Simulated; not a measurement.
# The substitutional impurity Rh_Be in Be3N2 (P6_3/mmc) at charge +1, part 2 of 2

How does the lattice of Be3N2 (P6_3/mmc) respond to Rh_Be at charge +1, and which states lie at the filling edge? The model is a cell of 120 host atoms with 1 Be taken out and 1 Rh put in.

Plane-wave PAW DFT, PBEsol; relaxation and single points of a defect supercell at fixed charge in a uniform background.

So far: Set-up; Relaxing the atoms, PBEsol.

## Step 2: Relaxing the atoms, PBEsol (continued)

Level of this step: plane-wave PAW DFT, PBEsol; relaxation of all atoms of a defect supercell at fixed charge in a uniform background.

Step by step:

| step | energy less that of the first step (eV) | largest force component (eV/Å) |
| --- | --- | --- |
| 1 | 0.0000 | 18.3237 |
| 2 | -7.4083 | 5.9243 |
| 3 | -9.1943 | 0.5882 |
| 4 | -9.1987 | 0.8862 |
| 5 | -9.2565 | 0.0931 |
| 6 | -9.2595 | 0.0582 |
| 7 | -9.2607 | 0.0146 |

The atoms that moved most (Å, from the sites as typed, ahead of the random displacement, the mean shift of all atoms taken out):

| atom | dx | dy | dz | length |
| --- | --- | --- | --- | --- |
| N118 | -0.300 | 0.167 | 0.001 | 0.344 |
| N119 | 0.267 | 0.136 | 0.000 | 0.299 |
| N30 | 0.010 | -0.289 | 0.000 | 0.289 |
| Be48 | -0.129 | -0.022 | 0.023 | 0.132 |
| Be107 | -0.048 | 0.115 | -0.010 | 0.125 |
| Be94 | -0.086 | 0.044 | -0.075 | 0.122 |
| Be9 | 0.001 | -0.121 | 0.005 | 0.121 |
| Be97 | -0.080 | 0.050 | 0.076 | 0.121 |

The largest force component ends at 0.0146 eV/Å, within the tolerance of 0.02 eV/Å. The energy fell by 9.26 eV, counted from the randomly displaced start.

Neighbours of Rh106 at the end:

| atom | distance (Å) |
| --- | --- |
| N118 | 1.894 |
| N119 | 1.970 |
| N30 | 1.986 |
| Be97 | 2.397 |
| Be94 | 2.398 |
| N109 | 2.446 |
| N112 | 2.446 |
| Be98 | 2.454 |
| Be95 | 2.456 |
| Be6 | 2.470 |
| Be9 | 2.470 |

## Step 3: Single point on the relaxed structure

Defect states can disperse in a cell of this size, so the energy is taken again at a 2×2×2 shifted mesh, on the relaxed structure. This run also reports how far each state near the gap is spread, and the spin density at the nuclei.

The sampling is now a 2×2×2 shifted mesh.

The input, qp1_M4.point/input.yaml:

```yaml
crystal:
  checkpoint: "../qp1_M4.relax.run"
  host: checkpoint
total_charge: 1
basis:
  ecutwfc: 420
  xc_grid: 2
hamiltonian:
  xc: pbesol
kpoints:
  mp_grid: { grid: [2, 2, 2], shift: [0.5, 0.5, 0.5] }
magnetization:
  spin_polarized: true
  initial_magnetization: 4
  spin_locking: { lock_magnetization: hard }
scf:
  occupations: { method: fermi_dirac, width: 0.01 }
  max_iter: 80
output:
  forces: true
  eigenvalues: true
  charged_corrections:
    epsilon: [4.54, 4.54, 5.47]
    static_epsilon: [11.71, 11.71, 32.82]
    defect_position: [0.5, 0.5, 0.75]
  eigenstates: { localisation: true }
  populations: true
  efg: {}
checkpoint:
  read: "../qp1_M4.relax.run"
  write: "../qp1_M4.point.run"
  compress: false
  write_wavefunctions: false
  write_every: 100000
```

On the command line:

```console
dft run input.yaml --threads 8 --pin off --max-ram 22609MiB --backend cpu --events-out ev --progress --plain --runs-dir out
```

Numbers of over 12 decimals in the logs are rounded to 6 here.

The program printed:

```text
[...]
crystal.checkpoint: the structure is that of <dir>, a `relax` run, at its step 7: its result, under pbesol at a charge of 1 e; 120 atoms read, 1 with a starting moment; crystal.structure_sha256 for this input is
Rh: output.efg is read without spin–orbit coupling, which moves field gradients at and beside such atoms by some per cent and up to a factor of two; PAW files take it under magnetization.noncollinear and magnetization.spin_orbit
[...]
Crystal: 120 atoms, lattice volume = 812.349 Å³
Basis set: ecut = 420 eV, 15933 PW (Γ), exchange–correlation on 144×144×144 points (8 copies of the dense FFT grid, shifted against one another)
Bands: 321, of which v1, the nominal top of the filled ones, is band 199 counted from 1 (198 counted from 0)
Symmetry: 1 space group operations
[...]
k-points: 4 of 8 (time reversal used)
[...]
Stability of the state it starts from, as read at its close in the collinear treatment: not read negative (Ritz values of 1 − χ₀K, real part plus size of imaginary part, from 1.2 to 2.0, by its mixing steps under no symmetry); [...]
Starting moments: Σ|m| = 4 μB on 1 of 120 sites; this step starts from the density that it was given
[...]
iter 1 solved again at ethr=2.25e-7 eV; its pass at ethr=3.10e-3 eV (dr2=8.94e-4 eV) is discarded
[...]
SCF iter   7: F=-31055.701876 eV  HF=-31055.701876 eV  |F-HF|=5.24e-10  |Δ(HF+E_count)|=   6.39e-9  Δρ=5.82e-7 (↑4.48e-7 ↓5.82e-7)  dr2=2.99e-9  dr2_m=8.06e-10  M=4.000 μB ∫|m|=4.043 μB  ethr=1.73e-11  ⟨swp⟩=3.0  Hψ=5514  notcnv=0
SCF 1 converged in 7 iterations: F = -31055.701876 eV  dr2 = 2.99e-9
[...]
SCF converged after 7 iterations
[...]
Magnetization: 4.0000 μB (201.0000 up, 197.0000 down)
Absolute magnetization: 4.0441 μB (∫|ρ↑−ρ↓|, with the PAW one-centre terms)
[...]
Per-site moments (μB) at R_I (Å): [(0.000100428, 0.684573), (6.446428944351032e-6, 0.681853), (3.0299436760939802e-5, 0.684040), [... 117 left out ...]
Free energy (F): -31055.701876 eV
[...]
Internal energy: -31055.701875 eV  (E = F + TS)
E sigma→0 (E₀):  -31055.701876 eV
Entropy (-TS):   -0.000000 eV (-0.000 meV/atom)
Fermi energy:    9.091205 (↑ 10.901956, ↓ 8.430454) eV
[...]
--- Forces (eV/Å), atoms counted from 1 ---
  atom   1  Be     0.00011300    -0.01112005    -0.00199465
  atom   2  Be     0.00152813    -0.00755002    -0.00107165
  [... 3 atoms left out ...]
  atom   6  Be     0.00389230     0.00155476    -0.00251129
  [... 2 atoms left out ...]
  atom   9  Be     0.00063322     0.00266231     0.00462557
  [... 20 atoms left out ...]
  atom  30  N      0.00239498     0.03595592    -0.00232269
  [... 64 atoms left out ...]
  atom  95  Be     0.00987342     0.00741190    -0.00309426
  [... 2 atoms left out ...]
  atom  98  Be     0.00897965     0.00740649     0.00400869
  [... 7 atoms left out ...]
  atom 106  Rh    -0.02720063    -0.05743786    -0.00636350
  [... 2 atoms left out ...]
  atom 109  N     -0.00697640     0.00439413     0.00013084
  [... 2 atoms left out ...]
  atom 112  N     -0.01214019     0.00673194    -0.00154030
  [... 5 atoms left out ...]
  atom 118  N      0.03803651     0.00665420    -0.00551605
  atom 119  N     -0.02570921     0.01206948    -0.00543215
  [... 1 atom left out ...]
  max |Σ_I F_I| component: 1.68e-5 eV/Å
--- PAW observables at the nuclei: V_zz in 10²¹ V/m², potentials from the cell's mean, atoms counted from 1 ---
  [... 10 lines on atoms farther from the defect left out ...]
  atom   6  Be V_zz =    +0.317509   η = 0.6893   by run symmetry: allowed
            electrostatic potential = -243.997572 V   contact ρ = 235.650755 e/Å³   contact ρ_s (e/Å³): all electrons -0.002722, valence -0.002160
  [... 4 lines on atoms farther from the defect left out ...]
  atom   9  Be V_zz =    +0.324503   η = 0.6965   by run symmetry: allowed
[...]
atom  30  N  V_zz =    -2.315726   η = 0.8100   by run symmetry: allowed
[...]
atom  95  Be V_zz =    +0.299752   η = 0.5769   by run symmetry: allowed
[...]
atom  98  Be V_zz =    +0.295799   η = 0.5527   by run symmetry: allowed
[...]
atom 106  Rh V_zz =   -18.076124   η = 0.8794   by run symmetry: allowed
[...]
atom 109  N  V_zz =    +1.170870   η = 0.8227   by run symmetry: allowed
[...]
atom 112  N  V_zz =    +1.170440   η = 0.8251   by run symmetry: allowed
[...]
atom 118  N  V_zz =    -4.045243   η = 0.9477   by run symmetry: allowed
[...]
atom 119  N  V_zz =    -2.520659   η = 0.4979   by run symmetry: allowed
[...]
F Makov-Payne    = n/a  (the rows are of the electrons' constant alone; dft place-levels tells what screens the charge)
[...]
--- Band table (eV; the first three rows and the last of 8) ---
[...]
[... further k-points left out ...]
--- Löwdin populations: 120 sites ---
  site symbol       q [e]    m [muB]
     0     Be      0.5182     0.0000
     1     Be      0.5194     0.0000
  [... 3 atoms left out ...]
     5     Be      0.5139     0.0014
  [... 2 atoms left out ...]
     8     Be      0.5138     0.0015
  [... 20 atoms left out ...]
    29      N      6.6264     0.3284
  [... 64 atoms left out ...]
    94     Be      0.5137     0.0017
  [... 2 atoms left out ...]
    97     Be      0.5138     0.0017
  [... 7 atoms left out ...]
   105     Rh     16.3458     1.9311
  [... 2 atoms left out ...]
   108      N      6.6627     0.2037
  [... 2 atoms left out ...]
   111      N      6.6630     0.2034
  [... 5 atoms left out ...]
   117      N      6.4776     0.5242
   118      N      6.6100     0.3469
  [... 1 atom left out ...]
  spilling = 0.046544 (of n_electrons = 398.000000)
```

Elapsed: 2.4 min, on 8 threads of Arm Neoverse V2, shared host; peak memory 8.9 GiB; 18 min of CPU time.

In the SCF lines HF is the Harris–Foulkes energy and dr2 the Hartree energy of the density residual, in eV; the loop may stop once dr2 is under the threshold and the program's other checks hold. Hψ counts applications of the Hamiltonian.

Under PBEsol at a 2×2×2 shifted mesh the largest force component on this structure is 0.06 eV/Å.

From eigenstates.tsv, first k-point; energies on the run's zero. The participation number counts the atoms that a state is spread over, of 120; bands count from 0.

| spin | band | energy (eV) | occupation | participation | largest share on | share |
| --- | --- | --- | --- | --- | --- | --- |
| down | 191 | 7.622 | 1.00 | 51.1 | N28 | 0.05 |
| down | 192 | 7.678 | 1.00 | 48.1 | N87 | 0.06 |
| down | 193 | 7.685 | 1.00 | 51.7 | N56 | 0.05 |
| down | 194 | 7.763 | 1.00 | 56.6 | N120 | 0.05 |
| down | 195 | 7.973 | 1.00 | 52.9 | N26 | 0.04 |
| down | 196 | 8.284 | 1.00 | 4.0 | Rh106 | 0.48 |
| down | 197 | 8.575 | 0.00 | 4.1 | Rh106 | 0.47 |
| down | 198 | 10.209 | 0.00 | 4.2 | Rh106 | 0.45 |
| down | 199 | 10.335 | 0.00 | 4.1 | Rh106 | 0.46 |
| down | 200 | 10.562 | 0.00 | 4.2 | Rh106 | 0.46 |
| down | 201 | 12.631 | 0.00 | 108.2 | Be16 | 0.02 |
| up | 195 | 7.759 | 1.00 | 32.7 | Rh106 | 0.12 |
| up | 196 | 7.799 | 1.00 | 13.8 | Rh106 | 0.24 |
| up | 197 | 7.963 | 1.00 | 49.2 | N26 | 0.04 |
| up | 198 | 9.231 | 1.00 | 5.3 | Rh106 | 0.38 |
| up | 199 | 9.383 | 1.00 | 5.2 | Rh106 | 0.38 |
| up | 200 | 9.613 | 1.00 | 5.0 | Rh106 | 0.39 |
| up | 201 | 12.601 | 0.00 | 110.0 | Be16 | 0.02 |
| up | 202 | 12.649 | 0.00 | 84.9 | Be107 | 0.02 |
| up | 203 | 12.777 | 0.00 | 93.9 | Be13 | 0.02 |
| up | 204 | 13.234 | 0.00 | 76.1 | Be48 | 0.04 |
| up | 205 | 13.271 | 0.00 | 93.7 | Be46 | 0.03 |

Under PBEsol at the first k-point of a 2×2×2 shifted mesh, the highest filled state is spin up, spread over 5 of 120 atoms, and the lowest empty one, 1.04 eV below it, is spin down, spread over 4 of 120 atoms.

Löwdin populations of the atoms near the centre, and their excess over far atoms of the same element, which can also hold differences between inequivalent host sites (the log counts sites from 0):

| atom | distance from the centre (Å) | electrons | excess |
| --- | --- | --- | --- |
| Rh106 | 0.09 | 16.346 | - |
| N119 | 1.93 | 6.610 | -0.219 |
| N30 | 1.93 | 6.626 | -0.203 |
| N118 | 1.98 | 6.478 | -0.352 |
| Be98 | 2.43 | 0.514 | -0.004 |
| Be95 | 2.43 | 0.514 | -0.004 |
| Be6 | 2.43 | 0.514 | -0.004 |
| Be9 | 2.43 | 0.514 | -0.004 |

The largest moments in the atoms' spheres: Rh106 1.46, N118 0.28, N119 0.18, N30 0.17, N109 0.15, N112 0.15 μB.

Isotropic hyperfine couplings from the contact spin densities (Fermi contact term with core polarisation, no dipolar part), the largest:

| atom | isotope | distance from the centre (Å) | contact spin density (e/Å³) | A (MHz) |
| --- | --- | --- | --- | --- |
| Rh106 | 103Rh | 0.09 | 3.32 | -17.4 |
| N112 | 14N | 2.44 | 0.887 | 10.6 |
| N109 | 14N | 2.44 | 0.886 | 10.6 |
| N30 | 14N | 1.93 | 0.156 | 1.9 |
| N119 | 14N | 1.93 | 0.136 | 1.6 |
| Be77 | 9Be | 2.94 | 0.0540 | -1.3 |
| Be18 | 9Be | 2.94 | 0.0528 | -1.2 |
| Be108 | 9Be | 2.93 | 0.0516 | -1.2 |
| Be17 | 9Be | 2.94 | 0.0515 | -1.2 |
| Be48 | 9Be | 2.97 | 0.0510 | -1.2 |

From the caveats of place-levels on the PBEsol run of this state at a 2×2×2 shifted mesh, each cut to its opening words:

- charge +1 (4 μB): its moments are held at its close (magnetization.spin_locking), by a field of 0.522 eV a Bohr magneton, and its energy and levels are of the state that this [...]

## Step 4: Results

```yaml
charge: +1
total_moment: 4.00 μB, locked in the input
energy_over_the_lowest_state_of_this_charge_uncorrected: 1.37 eV
energy_gained_in_the_first_finished_relaxation_of_this_state_as_set_up: 9.26 eV, from the randomly displaced start
largest_displacement_from_the_ideal_sites: 0.34 Å
neighbours_of_rh106: N 1.89, N 1.97, N 1.99, Be 2.40, Be 2.40, N 2.45, N 2.45, Be 2.45, Be 2.46, Be 2.47, Be 2.47 Å
correction_by_place_levels_image_charge_and_alignment_pbesol: 0.50 eV
move_of_rh106_off_its_site: 0.09 Å
highest_filled_state_at_the_first_k_point: spin up, spread over 5 of 120 atoms
lowest_empty_state_at_the_first_k_point: 1.04 eV below it, spin down, spread over 4 of 120 atoms
largest_moment_in_an_atom_s_sphere: 1.46 μB on Rh106
largest_contact_hyperfine_coupling: -17.4 MHz (103Rh, Rh106)
```

In words: At charge +1 the cell relaxes by 9.26 eV from its start (a figure that depends in part on that start) in its first finished relaxation; after the last one (PBEsol) atoms stand up to 0.34 Å from the ideal sites; at the first k-point the highest filled state is spread over 5 of 120 atoms and the lowest empty one lies 1.04 eV below it. place-levels (PBEsol) holds charge +1 at 2 μB (lowest), 0 μB (0.20 eV over the lowest) and 4 μB (1.37 eV over the lowest), and puts (+2/+1) at 0.95 eV and (+1/0) at 1.46 eV above the valence top, with a gap of 3.25 eV. Another run of this charge, with another spin or start, lies 1.37 eV lower under PBEsol at a 2×2×2 shifted mesh, so this is not the ground state. The energy fell by 9.261 eV from the randomly displaced start; against the sites as typed, N118 ends farthest off, by 0.34 Å, once the mean shift is taken out. Keep in mind: PBEsol makes the gap too small and tends to spread out bound carriers; spin–orbit coupling, which can matter with heavy atoms, is left out.

[Logs are printed without paths, hosts, clocks, repeated set-up lines and the standing remarks that a program may print on its own settings, such as how far it seeks lower states.]

[Hosts, paths, dates, database ids (printed as entryN), source tags and the programs' standing remarks are cut or masked in the printed files.]

[A defect's name tells the site on which it was built; relaxed atoms can leave that site.]

[For some hosts the program warned that the k-mesh of the response run may be too coarse for force constants and the static dielectric constant; such warnings are not shown here.]
